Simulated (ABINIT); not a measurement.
# Quasiparticle gap of FeS2 (Marcasite) in ABINIT, part 2 of 3

How does a plane-wave GW calculation on FeS2 (Marcasite) run from the first input to the gap?

ABINIT 10.8.3; PBE and many-body steps on it, plane waves. Known limits of the many-body steps: not at the basis limit; no spin polarisation; d states lean on the start; coarse k mesh.

So far. Step 2 (Ground state): The gap is indirect, with the least direct gap 0.29 eV higher.

The database entry behind the starting cell differs from later determinations by our own check (an axis about 0.6 % short against later determinations), so it need not match the best structure at ambient conditions.

## (3) Bands along the symmetry lines

Level of this step: DFT, PBE, plane waves, norm-conserving pseudopotentials (ABINIT).

Levels along a band path, at the cheap level, show where the edges lie and whether the meshes to come will hold them.

The input, run.abi:

```
acell 3*1.0 Angstrom
rprim 
  4.440000000000 0.000000000000 0.000000000000
  0.000000000000 5.390000000000 0.000000000000
  0.000000000000 0.000000000000 3.370000000000
ntypat 2
znucl 26 16
natom 6
typat 1 1 2 2 2 2
xred 
  0.000000000000 0.000000000000 0.000000000000
  0.500000000000 0.500000000000 0.500000000000
  0.203000000000 0.375000000000 0.000000000000
  0.297000000000 0.875000000000 0.500000000000
  0.797000000000 0.625000000000 0.000000000000
  0.703000000000 0.125000000000 0.500000000000
pp_dirpath "pseudos"
pseudos "Fe.upf, S.upf"
ecut 41
iscf -2
irdden 1
kptopt 0
nkpt 100
kpt 
  0.00000000 0.00000000 0.00000000
  0.06250000 0.00000000 0.00000000
  0.12500000 0.00000000 0.00000000
  0.18750000 0.00000000 0.00000000
  0.25000000 0.00000000 0.00000000
  0.31250000 0.00000000 0.00000000
  0.37500000 0.00000000 0.00000000
  0.43750000 0.00000000 0.00000000
  0.50000000 0.00000000 0.00000000
  0.50000000 0.06250000 0.00000000
  0.50000000 0.12500000 0.00000000
  0.50000000 0.18750000 0.00000000
  0.50000000 0.25000000 0.00000000
  0.50000000 0.31250000 0.00000000
  0.50000000 0.37500000 0.00000000
  0.50000000 0.43750000 0.00000000
  0.50000000 0.50000000 0.00000000
  0.43750000 0.50000000 0.00000000
  0.37500000 0.50000000 0.00000000
  0.31250000 0.50000000 0.00000000
  0.25000000 0.50000000 0.00000000
  0.18750000 0.50000000 0.00000000
  0.12500000 0.50000000 0.00000000
  0.06250000 0.50000000 0.00000000
  0.00000000 0.50000000 0.00000000
  0.00000000 0.43750000 0.00000000
  0.00000000 0.37500000 0.00000000
  0.00000000 0.31250000 0.00000000
  0.00000000 0.25000000 0.00000000
  0.00000000 0.18750000 0.00000000
  0.00000000 0.12500000 0.00000000
  0.00000000 0.06250000 0.00000000
  0.00000000 0.00000000 0.00000000
  0.00000000 0.00000000 0.06250000
  0.00000000 0.00000000 0.12500000
  0.00000000 0.00000000 0.18750000
  0.00000000 0.00000000 0.25000000
  0.00000000 0.00000000 0.31250000
  0.00000000 0.00000000 0.37500000
  0.00000000 0.00000000 0.43750000
  0.00000000 0.00000000 0.50000000
  0.06250000 0.00000000 0.50000000
  0.12500000 0.00000000 0.50000000
  0.18750000 0.00000000 0.50000000
  0.25000000 0.00000000 0.50000000
  0.31250000 0.00000000 0.50000000
  0.37500000 0.00000000 0.50000000
  0.43750000 0.00000000 0.50000000
  0.50000000 0.00000000 0.50000000
  0.50000000 0.06250000 0.50000000
  0.50000000 0.12500000 0.50000000
  0.50000000 0.18750000 0.50000000
  0.50000000 0.25000000 0.50000000
  0.50000000 0.31250000 0.50000000
  0.50000000 0.37500000 0.50000000
  0.50000000 0.43750000 0.50000000
  0.50000000 0.50000000 0.50000000
  0.43750000 0.50000000 0.50000000
  0.37500000 0.50000000 0.50000000
  0.31250000 0.50000000 0.50000000
  0.25000000 0.50000000 0.50000000
  0.18750000 0.50000000 0.50000000
  0.12500000 0.50000000 0.50000000
  0.06250000 0.50000000 0.50000000
  0.00000000 0.50000000 0.50000000
  0.00000000 0.43750000 0.50000000
  0.00000000 0.37500000 0.50000000
  0.00000000 0.31250000 0.50000000
  0.00000000 0.25000000 0.50000000
  0.00000000 0.18750000 0.50000000
  0.00000000 0.12500000 0.50000000
  0.00000000 0.06250000 0.50000000
  0.00000000 0.00000000 0.50000000
  0.50000000 0.00000000 0.00000000
  0.50000000 0.00000000 0.06250000
  0.50000000 0.00000000 0.12500000
  0.50000000 0.00000000 0.18750000
  0.50000000 0.00000000 0.25000000
  0.50000000 0.00000000 0.31250000
  0.50000000 0.00000000 0.37500000
  0.50000000 0.00000000 0.43750000
  0.50000000 0.00000000 0.50000000
  0.00000000 0.50000000 0.00000000
  0.00000000 0.50000000 0.06250000
  0.00000000 0.50000000 0.12500000
  0.00000000 0.50000000 0.18750000
  0.00000000 0.50000000 0.25000000
  0.00000000 0.50000000 0.31250000
  0.00000000 0.50000000 0.37500000
  0.00000000 0.50000000 0.43750000
  0.00000000 0.50000000 0.50000000
  0.50000000 0.50000000 0.00000000
  0.50000000 0.50000000 0.06250000
  0.50000000 0.50000000 0.12500000
  0.50000000 0.50000000 0.18750000
  0.50000000 0.50000000 0.25000000
  0.50000000 0.50000000 0.31250000
  0.50000000 0.50000000 0.37500000
  0.50000000 0.50000000 0.43750000
  0.50000000 0.50000000 0.50000000
istwfk *1
nband 35
nbdbuf 2
tolwfr 1e-08
nstep 40
prtwf 0
prtvol 0
indata_prefix "in"
outdata_prefix "out"
tmpdata_prefix "tmp"
```

Launch:

```sh
OMP_NUM_THREADS=1 mpirun -n 8 abinit run.abi > log
```

Numbers of over 12 decimals in the logs are rounded to 6 here.

What it wrote:

```text
.Version 10.8.3 of ABINIT. v10.8.2 released Aug 2026.

 Symmetries : space group Pn n m (# 58); Bravais oP (primitive ortho.)
[... echo of the input left out ...]
== DATASET  1 ==================================================================
-   mpi_nproc: 8, omp_nthreads: 1 (-1 if OMP is not activated)

--- !DatasetInfo
iteration_state: {dtset: 1, }
dimensions: {natom: 6, nkpt: 100, mband: 35, nsppol: 1, nspinor: 1, nspden: 1, mpw: 6856, }
cutoff_energies: {ecut:  41.0, pawecutdg:  -1.0, }
electrons: {nelect:   5.60000000E+01, charge:   0.00000000E+00, occopt:   1.00000000E+00, tsmear:   1.00000000E-02, }

 Real(R)+Recip(G) space primitive vectors, cartesian coordinates (Bohr,Bohr^-1):
 R(1)=  8.3903840  0.0000000  0.0000000  G(1)=  0.1191841  0.0000000  0.0000000
 R(2)=  0.0000000 10.1856238  0.0000000  G(2)=  0.0000000  0.0981776  0.0000000
 R(3)=  0.0000000  0.0000000  6.3683770  G(3)=  0.0000000  0.0000000  0.1570259
 Unit cell volume ucvol=  5.4424975E+02 bohr^3
 Angles (23,13,12)=  9.00000000E+01  9.00000000E+01  9.00000000E+01 degrees

 getcut: wavevector=  0.0000  0.0000  0.0000  ngfft=  50  60  40
         ecut(hartree)=     41.000   => boxcut(ratio)=   2.04365

--- Pseudopotential description ------------------------------------------------
- Fe Generated using ONCVPSP code by D. R. Hamann
- 26.00000  16.00000  171031                  znucl, zion, pspdat
12 -101130 2 -1 1426                          pspcod,pspxc,lmax,lloc,mmax
     nproj     2     2     2
  pspatm : epsatm=   15.00261711
         --- l  ekb(1:nproj) -->
             0   10.165788    1.464615
             1    1.604130   -0.486925
             2   -5.507915   -2.033348
 pspatm: atomic psp has been read  and splines computed

- S Generated using ONCVPSP code by D. R. Hamann
- 16.00000   6.00000  171031                  znucl, zion, pspdat
12 -101130 2 -1 1146                          pspcod,pspxc,lmax,lloc,mmax
     nproj     2     2     2
  pspatm : epsatm=    9.01821529
         --- l  ekb(1:nproj) -->
[...]
pspatm: atomic psp has been read  and splines computed

--------------------------------------------------------------------------------

================================================================================
 prteigrs : about to open file out_EIG
 Non-SCF case, kpt    1 (  0.00000  0.00000  0.00000), residuals and eigenvalues=
  7.98E-09  3.75E-09  2.67E-09  7.83E-09  2.52E-09  8.96E-09  7.31E-09  3.20E-09
  8.49E-09  3.34E-09  2.50E-09  7.34E-09  4.08E-09  4.47E-09  8.08E-09  3.84E-09
  5.58E-09  5.62E-09  4.11E-09  5.24E-09  4.31E-09  6.57E-09  4.96E-09  8.32E-09
[...]
-2.8374E+00 -2.8374E+00 -1.5950E+00 -1.5950E+00 -1.5903E+00 -1.5903E+00
 -1.5883E+00 -1.5883E+00 -2.7209E-01 -1.8360E-01 -1.1624E-01 -8.9352E-02
  6.3888E-02  1.1810E-01  1.4144E-01  1.6278E-01  1.9123E-01  1.9608E-01
[...]
4.2493E-01  4.2493E-01  4.3558E-01  4.3558E-01  5.9189E-01
 Non-SCF case, kpt  100 (  0.50000  0.50000  0.50000), residuals and eigenvalues=
[...]
2.1507E-01  2.1507E-01  2.4644E-01  2.4644E-01  2.9313E-01  2.9313E-01
  3.2379E-01  3.2379E-01  3.3485E-01  3.3485E-01  4.0451E-01  4.0451E-01
  4.2331E-01  4.2331E-01  4.3792E-01  4.3792E-01  5.8815E-01

--- !ResultsGS
iteration_state: {dtset: 1, }
comment   : Summary of ground state results
lattice_vectors:
- [  8.3903840,   0.0000000,   0.0000000, ]
- [  0.0000000,  10.1856238,   0.0000000, ]
- [  0.0000000,   0.0000000,   6.3683770, ]
lattice_lengths: [   8.39038,   10.18562,    6.36838, ]
lattice_angles: [ 90.000,  90.000,  90.000, ] # degrees, (23, 13, 12)
lattice_volume:   5.4424975E+02
convergence: {deltae:  0.000E+00, res2:  0.000E+00, residm:  9.991E-09, diffor:  0.000E+00, }
etotal    :  -2.94930504E+02
entropy   :   0.00000000E+00
fermie    :   3.46445869E-01
cartesian_stress_tensor: null
pressure_GPa: null
xred      :
- [  0.0000E+00,   0.0000E+00,   0.0000E+00, Fe]
- [  5.0000E-01,   5.0000E-01,   5.0000E-01, Fe]
- [  2.0300E-01,   3.7500E-01,   0.0000E+00,  S]
- [  2.9700E-01,   8.7500E-01,   5.0000E-01,  S]
- [  7.9700E-01,   6.2500E-01,   0.0000E+00,  S]
- [  7.0300E-01,   1.2500E-01,   5.0000E-01,  S]
cartesian_forces: null
force_length_stats: {min: null, max: null, mean: null, }

 Integrated electronic density in atomic spheres:
 ------------------------------------------------
 Atom  Sphere_radius  Integrated_density
[...]
================================================================================

 ----iterations are completed or convergence reached----

 Mean square residual over all n,k,spin=   53.046E-10; max=  99.909E-10
 reduced coordinates (array xred) for    6 atoms
[...]
cartesian coordinates (angstrom) at end:
    1      0.000000     0.000000     0.000000
    2      2.220000     2.695000     1.685000
    3      0.901320     2.021250     0.000000
    4      1.318680     4.716250     1.685000
    5      3.538680     3.368750     0.000000
    6      3.121320     0.673750     1.685000
 length scales=  1.889726125908  1.889726125908  1.889726125908 bohr
              =  1.000000000000  1.000000000000  1.000000000000 angstroms
 prteigrs : about to open file out_EIG
 Eigenvalues (hartree) for nkpt= 100  k points:
 kpt#   1, nband= 35, wtk=  1.00000, kpt=  0.0000  0.0000  0.0000 (reduced coord)
[...]
kpt#   2, nband= 35, wtk=  1.00000, kpt=  0.0625  0.0000  0.0000 (reduced coord)
[...]
kpt#   3, nband= 35, wtk=  1.00000, kpt=  0.1250  0.0000  0.0000 (reduced coord)
[...]
kpt#  99, nband= 35, wtk=  1.00000, kpt=  0.5000  0.5000  0.4375 (reduced coord)
[...]
0.43558    0.43558    0.59189
 kpt# 100, nband= 35, wtk=  1.00000, kpt=  0.5000  0.5000  0.5000 (reduced coord)
[...]
0.20577    0.20577    0.21507    0.21507    0.24644    0.24644    0.29313    0.29313
   0.32379    0.32379    0.33485    0.33485    0.40451    0.40451    0.42331    0.42331
   0.43792    0.43792    0.58815

== END DATASET(S) ==============================================================
================================================================================

 -outvars: echo values of variables after computation  --------
            nband          35
             nkpt         100
          spgroup          58
 [... the other variables as echoed above ...]

 Calculation completed.
```

Elapsed: 86 s, on 8 MPI ranks of Intel Xeon Platinum 8488C (Sapphire Rapids), shared host; peak memory 0.98 GiB.

Numbers from this step:

```
gap                        : 0.7870 eV
k of the valence top       : 0.4375, 0, 0
k of the conduction bottom : 0, 0.5, 0.5
least direct gap           : 1.118 eV
```

The gap is 0.787 eV, −0.050 eV from the run before at this level.

The electronic bands at the labelled points (eV, zero at the top of the highest filled band):

| point | band 25 | band 26 | band 27 | band 28 | band 29 | band 30 | band 31 | band 32 |
| --- | --- | --- | --- | --- | --- | --- | --- | --- |
| Γ | -1.02 | -0.84 | -0.80 | -0.55 | 1.11 | 1.37 | 2.63 | 3.03 |
| halfway | -0.90 | -0.79 | -0.79 | -0.37 | 1.55 | 1.65 | 1.96 | 2.18 |
| X | -0.73 | -0.73 | -0.14 | -0.14 | 1.73 | 1.73 | 1.81 | 1.81 |
| halfway | -0.87 | -0.87 | -0.48 | -0.48 | 1.70 | 1.70 | 1.84 | 1.84 |
| S | -1.20 | -1.20 | -0.97 | -0.97 | 1.33 | 1.33 | 1.92 | 1.92 |
| halfway | -0.89 | -0.89 | -0.51 | -0.51 | 1.40 | 1.40 | 2.34 | 2.34 |
| Y | -0.89 | -0.89 | -0.36 | -0.36 | 1.08 | 1.08 | 2.39 | 2.39 |
| halfway | -1.01 | -0.78 | -0.64 | -0.54 | 1.04 | 1.21 | 2.59 | 2.75 |
| Γ | -1.02 | -0.84 | -0.80 | -0.55 | 1.11 | 1.37 | 2.63 | 3.03 |
| halfway | -1.04 | -1.00 | -0.19 | -0.07 | 1.53 | 1.57 | 1.60 | 2.42 |
| Z | -0.96 | -0.96 | -0.41 | -0.41 | 1.42 | 1.42 | 1.63 | 1.63 |
| halfway | -0.89 | -0.89 | -0.37 | -0.37 | 1.25 | 1.25 | 1.74 | 1.74 |
| U | -0.83 | -0.83 | -0.35 | -0.35 | 1.46 | 1.46 | 1.82 | 1.82 |
| halfway | -0.95 | -0.95 | -0.35 | -0.35 | 1.51 | 1.51 | 1.73 | 1.73 |
| R | -0.67 | -0.67 | -0.37 | -0.37 | 1.53 | 1.53 | 2.04 | 2.04 |
| halfway | -1.14 | -1.14 | -0.38 | -0.38 | 1.15 | 1.15 | 2.21 | 2.21 |
| T | -1.51 | -1.51 | -0.38 | -0.38 | 0.79 | 0.79 | 2.17 | 2.17 |
| halfway | -1.05 | -1.05 | -0.40 | -0.40 | 1.04 | 1.04 | 2.01 | 2.01 |
| Z | -0.96 | -0.96 | -0.41 | -0.41 | 1.42 | 1.42 | 1.63 | 1.63 |
| jump to X | -0.73 | -0.73 | -0.14 | -0.14 | 1.73 | 1.73 | 1.81 | 1.81 |
| halfway | -0.94 | -0.94 | -0.27 | -0.27 | 1.01 | 1.01 | 2.14 | 2.14 |
| U | -0.83 | -0.83 | -0.35 | -0.35 | 1.46 | 1.46 | 1.82 | 1.82 |
| jump to Y | -0.89 | -0.89 | -0.36 | -0.36 | 1.08 | 1.08 | 2.39 | 2.39 |
| halfway | -0.99 | -0.99 | -0.05 | -0.05 | 1.30 | 1.30 | 1.89 | 1.89 |
| T | -1.51 | -1.51 | -0.38 | -0.38 | 0.79 | 0.79 | 2.17 | 2.17 |
| jump to S | -1.20 | -1.20 | -0.97 | -0.97 | 1.33 | 1.33 | 1.92 | 1.92 |

## (4) Empty states on the mesh, 4×2×4 mesh, 231 bands

The sums over transitions need many empty states on a uniform mesh; this step solves for them.

The input, run.abi:

```
acell 3*1.0 Angstrom
rprim 
  4.440000000000 0.000000000000 0.000000000000
  0.000000000000 5.390000000000 0.000000000000
  0.000000000000 0.000000000000 3.370000000000
ntypat 2
znucl 26 16
natom 6
typat 1 1 2 2 2 2
xred 
  0.000000000000 0.000000000000 0.000000000000
  0.500000000000 0.500000000000 0.500000000000
  0.203000000000 0.375000000000 0.000000000000
  0.297000000000 0.875000000000 0.500000000000
  0.797000000000 0.625000000000 0.000000000000
  0.703000000000 0.125000000000 0.500000000000
pp_dirpath "pseudos"
pseudos "Fe.upf, S.upf"
ecut 41
ngkpt 4 2 4
nshiftk 1
shiftk 0 0 0
kptopt 1
chksymbreak 0
iscf -2
irdden 1
istwfk *1
nband 231
nbdbuf 20
tolwfr 1e-09
nstep 60
prtvol 0
indata_prefix "in"
outdata_prefix "out"
tmpdata_prefix "tmp"
```

What it wrote:

```text
.Version 10.8.3 of ABINIT. v10.8.2 released Aug 2026.

 Symmetries : space group Pn n m (# 58); Bravais oP (primitive ortho.)
[... echo of the input left out ...]
== DATASET  1 ==================================================================
-   mpi_nproc: 8, omp_nthreads: 1 (-1 if OMP is not activated)

--- !DatasetInfo
iteration_state: {dtset: 1, }
dimensions: {natom: 6, nkpt: 18, mband: 231, nsppol: 1, nspinor: 1, nspden: 1, mpw: 6852, }
cutoff_energies: {ecut:  41.0, pawecutdg:  -1.0, }
electrons: {nelect:   5.60000000E+01, charge:   0.00000000E+00, occopt:   1.00000000E+00, tsmear:   1.00000000E-02, }

 Real(R)+Recip(G) space primitive vectors, cartesian coordinates (Bohr,Bohr^-1):
 R(1)=  8.3903840  0.0000000  0.0000000  G(1)=  0.1191841  0.0000000  0.0000000
 R(2)=  0.0000000 10.1856238  0.0000000  G(2)=  0.0000000  0.0981776  0.0000000
 R(3)=  0.0000000  0.0000000  6.3683770  G(3)=  0.0000000  0.0000000  0.1570259
 Unit cell volume ucvol=  5.4424975E+02 bohr^3
 Angles (23,13,12)=  9.00000000E+01  9.00000000E+01  9.00000000E+01 degrees

 getcut: wavevector=  0.0000  0.0000  0.0000  ngfft=  50  60  40
         ecut(hartree)=     41.000   => boxcut(ratio)=   2.04365

--- Pseudopotential description ------------------------------------------------
- Fe Generated using ONCVPSP code by D. R. Hamann
- 26.00000  16.00000  171031                  znucl, zion, pspdat
12 -101130 2 -1 1426                          pspcod,pspxc,lmax,lloc,mmax
     nproj     2     2     2
  pspatm : epsatm=   15.00261711
         --- l  ekb(1:nproj) -->
             0   10.165788    1.464615
             1    1.604130   -0.486925
             2   -5.507915   -2.033348
 pspatm: atomic psp has been read  and splines computed

- S Generated using ONCVPSP code by D. R. Hamann
- 16.00000   6.00000  171031                  znucl, zion, pspdat
12 -101130 2 -1 1146                          pspcod,pspxc,lmax,lloc,mmax
     nproj     2     2     2
  pspatm : epsatm=    9.01821529
         --- l  ekb(1:nproj) -->
[...]
pspatm: atomic psp has been read  and splines computed

--------------------------------------------------------------------------------

================================================================================
 prteigrs : about to open file out_EIG
 Non-SCF case, kpt    1 (  0.00000  0.00000  0.00000), residuals and eigenvalues=
  3.92E-10  3.29E-10  6.64E-10  7.38E-10  7.93E-10  7.63E-10  4.73E-10  7.92E-10
  3.52E-10  5.40E-10  7.08E-11  9.86E-11  8.49E-11  4.18E-10  2.02E-10  5.69E-11
  2.70E-10  8.39E-11  3.00E-10  2.62E-10  5.12E-11  9.30E-11  2.17E-10  9.30E-11
[...]
1.49E-07  1.21E-06  4.48E-06  3.10E-06  2.03E-06  2.98E-05  3.67E-04
 -2.8374E+00 -2.8374E+00 -1.5950E+00 -1.5950E+00 -1.5903E+00 -1.5903E+00
 -1.5883E+00 -1.5883E+00 -2.7209E-01 -1.8360E-01 -1.1624E-01 -8.9352E-02
  6.3888E-02  1.1810E-01  1.4144E-01  1.6278E-01  1.9123E-01  1.9608E-01
[...]
3.5945E+00  3.6254E+00  3.6281E+00  3.6358E+00  3.6404E+00  3.6455E+00
  3.6497E+00  3.6537E+00  3.6557E+00  3.6841E+00  3.6972E+00  3.7015E+00
[...]
prteigrs : prtvol=0 or 1, do not print more k-points.

--- !ResultsGS
iteration_state: {dtset: 1, }
comment   : Summary of ground state results
lattice_vectors:
- [  8.3903840,   0.0000000,   0.0000000, ]
- [  0.0000000,  10.1856238,   0.0000000, ]
- [  0.0000000,   0.0000000,   6.3683770, ]
lattice_lengths: [   8.39038,   10.18562,    6.36838, ]
lattice_angles: [ 90.000,  90.000,  90.000, ] # degrees, (23, 13, 12)
lattice_volume:   5.4424975E+02
convergence: {deltae:  0.000E+00, res2:  0.000E+00, residm:  9.991E-10, diffor:  0.000E+00, }
etotal    :  -2.94930504E+02
entropy   :   0.00000000E+00
fermie    :   3.46445869E-01
cartesian_stress_tensor: null
pressure_GPa: null
xred      :
- [  0.0000E+00,   0.0000E+00,   0.0000E+00, Fe]
- [  5.0000E-01,   5.0000E-01,   5.0000E-01, Fe]
- [  2.0300E-01,   3.7500E-01,   0.0000E+00,  S]
- [  2.9700E-01,   8.7500E-01,   5.0000E-01,  S]
- [  7.9700E-01,   6.2500E-01,   0.0000E+00,  S]
- [  7.0300E-01,   1.2500E-01,   5.0000E-01,  S]
cartesian_forces: null
force_length_stats: {min: null, max: null, mean: null, }

 Integrated electronic density in atomic spheres:
 ------------------------------------------------
 Atom  Sphere_radius  Integrated_density
[...]
================================================================================

 ----iterations are completed or convergence reached----

 Mean square residual over all n,k,spin=   31.641E-11; max=  99.906E-11
 reduced coordinates (array xred) for    6 atoms
[...]
0.797000000000      0.625000000000      0.000000000000
       0.703000000000      0.125000000000      0.500000000000

 cartesian coordinates (angstrom) at end:
    1      0.000000     0.000000     0.000000
    2      2.220000     2.695000     1.685000
    3      0.901320     2.021250     0.000000
    4      1.318680     4.716250     1.685000
    5      3.538680     3.368750     0.000000
    6      3.121320     0.673750     1.685000
 length scales=  1.889726125908  1.889726125908  1.889726125908 bohr
              =  1.000000000000  1.000000000000  1.000000000000 angstroms
 prteigrs : about to open file out_EIG
 Eigenvalues (hartree) for nkpt=  18  k points:
 kpt#   1, nband=231, wtk=  0.03125, kpt=  0.0000  0.0000  0.0000 (reduced coord)
[...]
3.48648    3.49483    3.49729    3.51026    3.51205    3.53561    3.54640    3.54900
   3.59452    3.62541    3.62806    3.63584    3.64042    3.64545    3.64971    3.65366
   3.65573    3.68411    3.69722    3.70148    3.70992    3.74681    3.79956
 prteigrs : prtvol=0 or 1, do not print more k-points.

== END DATASET(S) ==============================================================
================================================================================

 -outvars: echo values of variables after computation  --------
            nband         231
             nkpt          18
          spgroup          58
 [... the other variables as echoed above ...]

 Calculation completed.
```

It took 3.9 min on 8 MPI ranks; peak memory 1.2 GiB.

This step gave:

| Property | Result |
| --- | --- |
| gap | 0.8286 eV |
| k of the valence top | 0.25, 0, 0.25 |
| k of the conduction bottom | 0, 0.5, 0.5 |
| least direct gap | 1.171 eV |
| k points computed | 18 |
| lowest point of the top converged band, above the valence top | 85.7308 eV |

On this mesh the gap is 0.829 eV.

(Part 2 of 3 ends here.)

[Paths, hosts, dates, memory and timing lines, banners, echoed tables and standing remarks are left out of the program output.]

[Logs are printed without paths, hosts, clocks, repeated set-up lines and the standing remarks that a program may print on its own settings, such as how far it seeks lower states.]

[Runs of the session that timed out or met a known fault of the program may be left out.]

[Hosts, paths, dates, database ids (printed as entryN), source tags and the programs' standing remarks are cut or masked in the printed files.]

[G0W0 gaps are taken among the corrected bands and points alone; a level outside them can change the order at an edge.]

[Where the unnamed code stands beside ABINIT at settings called matched, ABINIT's density can come from a denser mesh and the files from another edition; pairs whose starting gaps differed by over 0.03 eV were left out, so agreement reads better than it is.]
